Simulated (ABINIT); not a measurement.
# Li2HN (R3m): G0W0 in ABINIT against the k mesh

Aim: move the k mesh of a G0W0 run on Li2HN (R3m) over a wide range.

Main program and level: ABINIT 10.8.3; PBEsol and many-body steps on it, plane waves.

## 1. The starting structure

The structure is trigonal, space group R3m (No. 160). Conventional cell: a = 3.603 Å, b = 3.603 Å, c = 9.097 Å, α = 90.00°, β = 90.00°, γ = 120.00°. Nearest to Li lie 1 H at 1.76 Å and 3 N at 2.09 Å. Nearest to Li lie 4 N at 2.07 to 2.29 Å and 3 H at 2.08 Å. Nearest to H lie 1 N at 1.03 Å and 4 Li at 1.76 to 2.08 Å. Nearest to N lie 1 H at 1.03 Å and 7 Li at 2.07 to 2.29 Å. Farther neighbours and most contacts between anions are not listed.

The cell and positions are those that the Materials Project relaxed with its own functionals (PBE, PBE+U or r2SCAN), kept fixed.

## 2. Empty states on the mesh, 4×4×4 mesh, 91 bands

This step: ABINIT 10.8.3; DFT, PBEsol, plane waves, norm-conserving pseudopotentials.

The sums over transitions need many empty states on a uniform mesh; this step solves for them.

run.abi

```
acell 3*1.0 Angstrom
rprim 
  1.801550854310 1.040125870694 3.032341226900
  -1.801550854310 1.040125870694 3.032341226900
  0.000000000000 -2.080251741389 3.032341226900
ntypat 3
znucl 3 1 7
natom 4
typat 1 1 2 3
xred 
  0.282210000000 0.282210000000 0.282210000000
  0.747246000000 0.747246000000 0.747246000000
  0.088517000000 0.088517000000 0.088517000000
  0.975026000000 0.975026000000 0.975026000000
pp_dirpath "pseudos"
pseudos "Li.upf, H.upf, N.upf"
ecut 36
ngkpt 4 4 4
nshiftk 1
shiftk 0 0 0
kptopt 1
chksymbreak 0
irdden 1
istwfk *1
nband 91
prtvol 0
optdriver 6
gwr_task "HDIAGO"
paral_kgb 0
occopt 1
indata_prefix "in"
outdata_prefix "out"
tmpdata_prefix "tmp"
```

Command:

```sh
> OMP_NUM_THREADS=1 mpirun -n 4 abinit run.abi > log
```

Numbers of over 12 decimals in the logs are rounded to 6 here.

What it wrote:

```text
.Version 10.8.3 of ABINIT. v10.8.2 released Aug 2026.

 Symmetries : space group R3 m (#160); Bravais hR (rhombohedral)
[... echo of the input left out ...]
== DATASET  1 ==================================================================
-   mpi_nproc: 4, omp_nthreads: 1 (-1 if OMP is not activated)

--- !DatasetInfo
iteration_state: {dtset: 1, }
dimensions: {natom: 4, nkpt: 13, mband: 91, nsppol: 1, nspinor: 1, nspden: 1, mpw: 2393, }
cutoff_energies: {ecut:  36.0, pawecutdg:  -1.0, }
[...]
Direct band gap semiconductor
 Fundamental gap:     2.408 (eV)
   VBM:     1.344 (eV) at k: [ 0.0000E+00,  0.0000E+00,  0.0000E+00]
   CBM:     3.753 (eV) at k: [ 0.0000E+00,  0.0000E+00,  0.0000E+00]
 Direct gap:         2.408 (eV) at k: [ 0.0000E+00,  0.0000E+00,  0.0000E+00]

== END DATASET(S) ==============================================================
================================================================================

 -outvars: echo values of variables after computation  --------
           etotal      0.0000000000E+00
            nband          91
             nkpt          13
          spgroup         160
 [... the other variables as echoed above ...]

 Calculation completed.
```

Elapsed: 45 s, on 4 MPI ranks of Arm Neoverse V1, shared host; peak memory 1.5 GiB; 3 min of CPU time.

This step gave:

* gap: 2.408 eV
* k of the valence top: 0, 0, 0
* k of the conduction bottom: 0, 0, 0
* least direct gap: 2.408 eV
* k points computed: 13
* lowest point of the top converged band, above the valence top: 89.4854 eV

On this mesh the gap is 2.408 eV.

The density comes from a self-consistent run that is not shown.

## 3. Empty states on the mesh, 2×2×2 mesh, 29 bands

Edit run.abi of step 2 so:

```diff
@@ -17,3 +17,3 @@
 ecut 36
-ngkpt 4 4 4
+ngkpt 2 2 2
 nshiftk 1
@@ -22,10 +22,10 @@
 chksymbreak 0
+iscf -2
 irdden 1
 istwfk *1
-nband 91
+nband 29
+nbdbuf 4
+tolwfr 1e-09
+nstep 60
 prtvol 0
-optdriver 6
-gwr_task "HDIAGO"
-paral_kgb 0
-occopt 1
 indata_prefix "in"
```

What it wrote:

```text
.Version 10.8.3 of ABINIT. v10.8.2 released Aug 2026.

 Symmetries : space group R3 m (#160); Bravais hR (rhombohedral)
[... echo of the input left out ...]
== DATASET  1 ==================================================================
-   mpi_nproc: 4, omp_nthreads: 1 (-1 if OMP is not activated)

--- !DatasetInfo
iteration_state: {dtset: 1, }
dimensions: {natom: 4, nkpt: 4, mband: 29, nsppol: 1, nspinor: 1, nspden: 1, mpw: 2388, }
cutoff_energies: {ecut:  36.0, pawecutdg:  -1.0, }
[...]
0.35912    0.35912    0.52063    0.58293    0.58293    0.60025    0.60025    0.72779
   0.86037    0.88420    0.88420    0.90234    1.12113    1.34539    1.34539    1.42527
   1.42527    1.44335    1.44335    1.48238    1.51737
 prteigrs : prtvol=0 or 1, do not print more k-points.

== END DATASET(S) ==============================================================
================================================================================

 -outvars: echo values of variables after computation  --------
            nband          29
             nkpt           4
          spgroup         160
 [... the other variables as echoed above ...]

 Calculation completed.
```

The job ended after 3 s (4 MPI ranks; peak memory 0.07 GiB; 12 s of CPU time).

Numbers from this step:

| Quantity | Value |
| --- | --- |
| gap | 2.408 eV |
| k of the valence top | 0, 0, 0 |
| k of the conduction bottom | 0, 0, 0 |
| least direct gap | 2.408 eV |
| k points computed | 4 |
| lowest point of the top converged band, above the valence top | 32.71 eV |

On this mesh the gap is 2.408 eV.

## 4. Empty states on the mesh, 6×6×6 mesh, 29 bands

Edit run.abi of step 3 so:

```diff
@@ -17,3 +17,3 @@
 ecut 36
-ngkpt 2 2 2
+ngkpt 6 6 6
 nshiftk 1
```

What it wrote:

```text
.Version 10.8.3 of ABINIT. v10.8.2 released Aug 2026.

 Symmetries : space group R3 m (#160); Bravais hR (rhombohedral)
[... echo of the input left out ...]
== DATASET  1 ==================================================================
-   mpi_nproc: 4, omp_nthreads: 1 (-1 if OMP is not activated)

--- !DatasetInfo
iteration_state: {dtset: 1, }
dimensions: {natom: 4, nkpt: 32, mband: 29, nsppol: 1, nspinor: 1, nspden: 1, mpw: 2391, }
cutoff_energies: {ecut:  36.0, pawecutdg:  -1.0, }
[...]
0.35912    0.35912    0.52063    0.58293    0.58293    0.60025    0.60025    0.72779
   0.86037    0.88420    0.88420    0.90234    1.12113    1.34539    1.34539    1.42527
   1.42527    1.44335    1.44335    1.48238    1.51737
 prteigrs : prtvol=0 or 1, do not print more k-points.

== END DATASET(S) ==============================================================
================================================================================

 -outvars: echo values of variables after computation  --------
            nband          29
             nkpt          32
          spgroup         160
 [... the other variables as echoed above ...]

 Calculation completed.
```

The job ended after 9.9 s (4 MPI ranks; peak memory 0.27 GiB; 39 s of CPU time).

This step gave:

```
gap                                                           : 2.408 eV
k of the valence top                                          : 0, 0, 0
k of the conduction bottom                                    : 0, 0, 0
least direct gap                                              : 2.408 eV
k points computed                                             : 32
lowest point of the top converged band, above the valence top : 31.44 eV
```

On this mesh the gap is 2.408 eV.

## 5. Empty states on the mesh, 8×8×8 mesh, 29 bands

Edit run.abi of step 4 so:

```diff
@@ -17,3 +17,3 @@
 ecut 36
-ngkpt 6 6 6
+ngkpt 8 8 8
 nshiftk 1
```

What it wrote:

```text
.Version 10.8.3 of ABINIT. v10.8.2 released Aug 2026.

 Symmetries : space group R3 m (#160); Bravais hR (rhombohedral)
[... echo of the input left out ...]
== DATASET  1 ==================================================================
-   mpi_nproc: 4, omp_nthreads: 1 (-1 if OMP is not activated)

--- !DatasetInfo
iteration_state: {dtset: 1, }
dimensions: {natom: 4, nkpt: 65, mband: 29, nsppol: 1, nspinor: 1, nspden: 1, mpw: 2393, }
cutoff_energies: {ecut:  36.0, pawecutdg:  -1.0, }
[...]
0.35912    0.35912    0.52063    0.58293    0.58293    0.60025    0.60025    0.72779
   0.86037    0.88420    0.88420    0.90234    1.12113    1.34539    1.34539    1.42527
   1.42527    1.44335    1.44335    1.48238    1.51737
 prteigrs : prtvol=0 or 1, do not print more k-points.

== END DATASET(S) ==============================================================
================================================================================

 -outvars: echo values of variables after computation  --------
            nband          29
             nkpt          65
          spgroup         160
 [... the other variables as echoed above ...]

 Calculation completed.
```

Elapsed: 19 s, on 4 MPI ranks; peak memory 0.31 GiB.

Numbers from this step:

```yaml
gap: 2.408 eV
k_of_the_valence_top: 0, 0, 0
k_of_the_conduction_bottom: 0, 0, 0
least_direct_gap: 2.408 eV
k_points_computed: 65
lowest_point_of_the_top_converged_band_above_the_valence_top: 31.46 eV
```

On this mesh the gap is 2.408 eV.

## 6. Screening, 2×2×2 mesh, 25 bands, screening to 106.1 eV

The RPA dielectric matrix is built and inverted for each q.

This step: RPA screening on PBEsol, plane waves, norm-conserving pseudopotentials.

Edit run.abi of step 5 so:

```diff
@@ -17,3 +17,3 @@
 ecut 36
-ngkpt 8 8 8
+ngkpt 2 2 2
 nshiftk 1
@@ -22,10 +22,11 @@
 chksymbreak 0
-iscf -2
-irdden 1
 istwfk *1
-nband 29
-nbdbuf 4
-tolwfr 1e-09
-nstep 60
-prtvol 0
+occopt 1
+irdwfk 1
+optdriver 3
+nband 25
+ecuteps 3.9
+inclvkb 2
+awtr 1
+symchi 1
 indata_prefix "in"
```

What it wrote:

```text
.Version 10.8.3 of ABINIT. v10.8.2 released Aug 2026.

 Symmetries : space group R3 m (#160); Bravais hR (rhombohedral)
[... echo of the input left out ...]
== DATASET  1 ==================================================================
-   mpi_nproc: 4, omp_nthreads: 1 (-1 if OMP is not activated)

--- !DatasetInfo
iteration_state: {dtset: 1, }
dimensions: {natom: 4, nkpt: 4, mband: 25, nsppol: 1, nspinor: 1, nspden: 1, mpw: 2388, }
cutoff_energies: {ecut:  36.0, pawecutdg:  -1.0, }
electrons: {nelect:   1.20000000E+01, charge:   0.00000000E+00, occopt:   1.00000000E+00, tsmear:   1.00000000E-02, }

 SCREENING: Calculation of the susceptibility and dielectric matrices

 Based on a program developped by R.W. Godby, V. Olevano, G. Onida, and L. Reining.
 Incorporated in ABINIT by V. Olevano, G.-M. Rignanese, and M. Torrent.
.Using double precision arithmetic ; gwpc =  8

[... cell and pseudopotentials left out ...]
--------------------------------------------------------------------------------

 ==== K-mesh for the wavefunctions ====
 Number of points in the irreducible wedge :     4
[... list of points left out ...]
 Together with  6 symmetry operations and time-reversal symmetry
 yields     8 points in the full Brillouin Zone.

 ==== Q-mesh for the screening function ====
 Number of points in the irreducible wedge :     4
[... list of points left out ...]
 Together with  6 symmetry operations and time-reversal symmetry
 yields     8 points in the full Brillouin Zone.

 setmesh: FFT mesh size selected  =    25x   25x   25
          total number of points  =        15625

 vcoul_init : cutoff-mode = AUXILIARY_FUNCTION
 q-points for optical limit:   1
     1)      0.000010    0.000020    0.000030

- screening: taking advantage of time-reversal symmetry
- Maximum band index for partially occupied states nbvw = 6
- Remaining bands to be divided among processors   nbcw = 19
- Number of bands treated by each node ~4

 Number of electrons calculated from density =   12.0000; Expected =   12.0000
 average of density, n =  0.052158
 r_s =    1.6603
 omega_plasma =   22.0301 [eV]

 calculating chi0 at frequencies [eV] :
  1    0.000000E+00    0.000000E+00
  2    0.000000E+00    2.203013E+01

--------------------------------------------------------------------------------
  q-point number  1        q = ( 0.000000, 0.000000, 0.000000) [r.l.u.]
--------------------------------------------------------------------------------
[... chi0 elements left out ...]
 For q-point:  0.000010 0.000020 0.000030
  dielectric constant =   5.6684
  dielectric constant without local fields =   6.4782

  Average fulfillment of the sum rule on Im[epsilon] for q-point    1 :     33.74  [%]
[... wings left out ...]
  q-point number  2        q = ( 0.500000, 0.000000, 0.000000) [r.l.u.]
--------------------------------------------------------------------------------
[... chi0 elements left out ...]
  Average fulfillment of the sum rule on Im[epsilon] for q-point    2 :     48.63  [%]

 [... 2 further q-points ...]
```

Wall time 2.2 s (4 MPI ranks); peak memory 0.08 GiB; 8.6 s of CPU time.

Numbers from this step:

```
ε∞ with local fields, on this mesh, along the program's q direction : 5.668
the same without local fields                                       : 6.478
plasma frequency                                                    : 22.03 eV
plane waves in the screening matrix                                 : 71
```

Local fields lower ε∞ by 13 %. On a Γ-centred mesh this coarse the value itself is usually too large, while a short band sum pulls it down.

## 7. 2×2×2

This step: G0W0 on PBEsol, plane waves, norm-conserving pseudopotentials.

Edit run.abi of step 6 so:

```diff
@@ -25,8 +25,15 @@
 irdwfk 1
-optdriver 3
+optdriver 4
 nband 25
+gwcalctyp 0
+ecutsigx 36
+symsigma 1
+nkptgw 1
+kptgw 
+  0.0000000000 0.0000000000 0.0000000000
+bdgw 
+  5 8
 ecuteps 3.9
-inclvkb 2
-awtr 1
-symchi 1
+irdscr 1
+ppmodel 1
 indata_prefix "in"
```

What it wrote:

```text
.Version 10.8.3 of ABINIT. v10.8.2 released Aug 2026.

 Symmetries : space group R3 m (#160); Bravais hR (rhombohedral)
[... echo of the input left out ...]
== DATASET  1 ==================================================================
-   mpi_nproc: 4, omp_nthreads: 1 (-1 if OMP is not activated)

--- !DatasetInfo
iteration_state: {dtset: 1, }
dimensions: {natom: 4, nkpt: 4, mband: 25, nsppol: 1, nspinor: 1, nspden: 1, mpw: 2388, }
cutoff_energies: {ecut:  36.0, pawecutdg:  -1.0, }
electrons: {nelect:   1.20000000E+01, charge:   0.00000000E+00, occopt:   1.00000000E+00, tsmear:   1.00000000E-02, }

 SIGMA: Calculation of the GW corrections

 Based on a program developped by R.W. Godby, V. Olevano, G. Onida, and L. Reining.
 Incorporated in ABINIT by V. Olevano, G.-M. Rignanese, and M. Torrent.
.Using double precision arithmetic ; gwpc =  8

[... cell and pseudopotentials left out ...]
--------------------------------------------------------------------------------

 ==== K-mesh for the wavefunctions ====
 Number of points in the irreducible wedge :     4
[... list of points left out ...]
 Together with  6 symmetry operations and time-reversal symmetry
 yields     8 points in the full Brillouin Zone.

 ==== Q-mesh for screening function ====
 Number of points in the irreducible wedge :     4
[... list of points left out ...]
 Together with  6 symmetry operations and time-reversal symmetry
 yields     8 points in the full Brillouin Zone.

 vcoul_init : cutoff-mode = AUXILIARY_FUNCTION
 q-points for optical limit:   1
     1)      0.000010    0.000020    0.000030
 setmesh: FFT mesh size selected  =    40x   40x   40
          total number of points  =        64000

 Number of electrons calculated from density =   12.0000; Expected =   12.0000
 average of density, n =  0.052158
 r_s =    1.6603
 omega_plasma =   22.0301 [eV]

 === KS Band Gaps ===
  >>>> For spin  1
   Minimum direct gap =   2.4084 [eV], located at k-point      :   0.0000  0.0000  0.0000
   Fundamental gap    =   2.4084 [eV], Top of valence bands at :   0.0000  0.0000  0.0000
                                       Bottom of conduction at :   0.0000  0.0000  0.0000
 SIGMA fundamental parameters:
 PLASMON POLE MODEL  1
 number of plane-waves for SigmaX                 2373
 number of plane-waves for SigmaC and W             71
 number of plane-waves for wavefunctions          2373
 number of bands                                    25
 number of independent spin polarizations            1
 number of spinorial components                      1
 number of k-points in IBZ                           4
 number of q-points in IBZ                           4
 number of symmetry operations                       6
 number of k-points in BZ                            8
 number of q-points in BZ                            8
 number of frequencies for dSigma/dE                 9
 frequency step for dSigma/dE [eV]                0.25
 number of omega for Sigma on real axis              0
 max omega for Sigma on real axis  [eV]           0.00
 zcut for avoiding poles [eV]                     0.10

 EPSILON^-1 parameters (SCR file):
 dimension of the eps^-1 matrix on file             71
 dimension of the eps^-1 matrix used                71
 number of plane-waves for wavefunctions          2373
 number of bands                                    25
 number of q-points in IBZ                           4
 number of frequencies                               2
 number of real frequencies                          1
 number of imag frequencies                          1

 matrix elements of self-energy operator (all in [eV])

 Perturbative Calculation

--- !SelfEnergy_ee
iteration_state: {dtset: 1, }
kpoint     : [   0.000,    0.000,    0.000, ]
spin       : 1
KS_gap     :    2.408
QP_gap     :    3.614
Delta_QP_KS:    1.206
data: !SigmaeeData |
     Band     E0 <VxcDFT>   SigX SigC(E0)      Z dSigC/dE  Sig(E)    E-E0       E
        5   1.344 -16.035 -19.840   3.834   0.776  -0.288 -16.013   0.022   1.366
        6   1.344 -16.035 -19.840   3.834   0.776  -0.288 -16.013   0.022   1.366
        7   3.753 -10.085  -5.198  -3.386   0.818  -0.222  -8.857   1.228   4.980
        8   8.129  -9.217  -3.805  -3.540   0.825  -0.213  -7.673   1.544   9.672

== END DATASET(S) ==============================================================
================================================================================

 -outvars: echo values of variables after computation  --------
           etotal      0.0000000000E+00
            nband          25
             nkpt           4
          spgroup         160
 [... the other variables as echoed above ...]

 Calculation completed.
```

Elapsed: 2.2 s, on 4 MPI ranks; peak memory 0.09 GiB; 8.3 s of CPU time.

Numbers from this step:

- G0W0 gap on the points computed: 3.614 eV
- starting gap on the mesh: 2.408 eV
- k of the valence top: 0, 0, 0
- k of the conduction bottom: 0, 0, 0
- Z at the valence top: 0.776
- Z at the conduction bottom: 0.818
- least direct G0W0 gap on the computed points: 3.614 eV

(Part 1 of 2 ends here.)

[Paths, hosts, dates, memory and timing lines, banners, echoed tables and standing remarks are left out of the program output.]

[Logs are printed without paths, hosts, clocks, repeated set-up lines and the standing remarks that a program may print on its own settings, such as how far it seeks lower states.]

[Runs of the session that timed out or met a known fault of the program may be left out.]

[Hosts, paths, dates, database ids (printed as entryN), source tags and the programs' standing remarks are cut or masked in the printed files.]

[G0W0 gaps are taken among the corrected bands and points alone; a level outside them can change the order at an edge.]

[Where the unnamed code stands beside ABINIT at settings called matched, ABINIT's density can come from a denser mesh and the files from another edition; pairs whose starting gaps differed by over 0.03 eV were left out, so agreement reads better than it is.]
